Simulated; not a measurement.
## Collinear magnetic orders of BaCoSO: cost of one run

PBE with U = 3.5 eV on Co d; plane-wave spin-polarised DFT, collinear, default PAW files, self-consistent single point. The cell holds 16 atoms.

To compare like with like, the orbital state of the lowest run so far is carried over.

The cell is doubled to 16 atoms to hold this order.

The input, input.yaml:

```yaml
crystal:
  lattice:
    - [2.01771, -6.456897, 0.0]
    - [4.03542, 12.913794, 0.0]
    - [2.01771, 6.456897, 6.179544]
  atoms:
    - { symbol: Ba, position: [0.613622, 0.068189, 0.25] }
    - { symbol: Ba, position: [0.613622, 0.568189, 0.25] }
    - { symbol: Ba, position: [0.386378, 0.931811, 0.75] }
[... 7 atom lines left out ...]
    - { symbol: S, position: [0.690433, 0.7797835, 0.75] }
    - { symbol: S, position: [0.690433, 0.2797835, 0.75] }
    - { symbol: O, position: [0.0, 0.75, 0.5] }
    - { symbol: O, position: [0.0, 0.25, 0.5] }
    - { symbol: O, position: [0.0, 0.0, 0.0] }
    - { symbol: O, position: [0.0, 0.5, 0.0] }
magnetization:
  spin_polarized: true
kpoints:
  mp_grid: { grid: [6, 4, 4] }
hamiltonian:
  xc: pbe
  hubbard:
    occupation_matrices:
      a2_more:
        matrix:
          - [0.992, 0.0, 0.0, 0.0032, 0.0]
          - [0.0, 0.9943, 0.0, 0.0, 0.0]
          - [0.0, 0.0, 0.9854, 0.0, 0.0]
          - [0.0032, 0.0, 0.0, 0.9878, 0.0]
          - [0.0, 0.0, 0.0, 0.0, 0.9901]
      a2_less:
        matrix:
          - [0.2973, 0.0, 0.0, 0.3167, -0.0006]
          - [0.0, 0.9907, -0.0002, 0.0, 0.0]
          - [0.0, -0.0002, 0.1601, 0.0, 0.0]
          - [0.3167, 0.0, 0.0, 0.8391, -0.0003]
          - [-0.0006, 0.0, 0.0, -0.0003, 0.1454]
      a3_more:
        matrix:
          - [0.992, 0.0, 0.0, 0.0032, 0.0]
          - [0.0, 0.9943, 0.0, 0.0, 0.0]
          - [0.0, 0.0, 0.9854, 0.0, 0.0]
          - [0.0032, 0.0, 0.0, 0.9878, 0.0]
          - [0.0, 0.0, 0.0, 0.0, 0.9901]
      a3_less:
        matrix:
          - [0.2973, 0.0, 0.0, 0.3167, -0.0006]
          - [0.0, 0.9907, -0.0002, 0.0, 0.0]
          - [0.0, -0.0002, 0.1601, 0.0, 0.0]
          - [0.3167, 0.0, 0.0, 0.8391, -0.0003]
          - [-0.0006, 0.0, 0.0, -0.0003, 0.1454]
    sites:
      - { site: 4, l: d, u_eff: 3.5, starting_ns: [{ spin: up, occupation_matrix: a2_more }, { spin: down, occupation_matrix: a2_less }] }
      - { site: 5, l: d, u_eff: 3.5, starting_ns: [{ spin: up, occupation_matrix: a2_less }, { spin: down, occupation_matrix: a2_more }] }
      - { site: 6, l: d, u_eff: 3.5, starting_ns: [{ spin: up, occupation_matrix: a3_more }, { spin: down, occupation_matrix: a3_less }] }
      - { site: 7, l: d, u_eff: 3.5, starting_ns: [{ spin: up, occupation_matrix: a3_less }, { spin: down, occupation_matrix: a3_more }] }
scf:
  occupations: { method: fermi_dirac, width: 0.05 }
  lower_state_search: "off"
checkpoint:
  write: ground.run
  compress: false
  write_wavefunctions: false
  write_every: 100000
```

Run with:

```sh
$ dft run input.yaml --threads 4 --pin off --max-ram 8192MiB --backend cpu --events-out ev --progress --plain --runs-dir out
```

The cutoff in use is 420 eV. For reference, a run of the same kind (16 atoms, 30 k-points, 101 bands, 6,297 plane waves and two spins; 17 SCF cycles) took 32 s and 2.3 GiB on the same hardware.

Q: Estimate wall time and peak memory on 4 threads of Arm Neoverse V2, shared host.

A cutoff of 420 eV is a sphere of radius 10.5 Å⁻¹, so a cell of 322 Å³ holds about V·G³/6π² = 6,294 plane waves. Symmetry cuts the 6×4×4 mesh from 96 to 52 points. The run has 52 k-points, 101 bands, 6,303 plane waves and two spins. Taking the work of a cycle as k-points × spins × bands × plane waves, that is 1.7 times the reference, or 55 s at the reference's 17 cycles. The run needed 20 SCF cycles, which makes it about 64 s. One copy of the wavefunctions takes 0.99 GiB at 16 bytes a coefficient, against 0.57 GiB in the reference; grids, projectors and work arrays come on top. Measured: about 71 s, with a peak of 2.9 GiB. The estimate holds within 25 %.

[Logs and program files are shortened in this print: banners, set-up blocks, solver, clock and traceback lines can be left out without a mark of their own.]

[Logs are printed without paths, hosts, clocks, repeated set-up lines and the standing remarks that a program may print on its own settings, such as how far it seeks lower states.]

[Hosts, paths, dates, database ids (printed as entryN), source tags and the programs' standing remarks are cut or masked in the printed files.]

[Where a cell is said to come from a database of computed structures, the database is the Materials Project.]
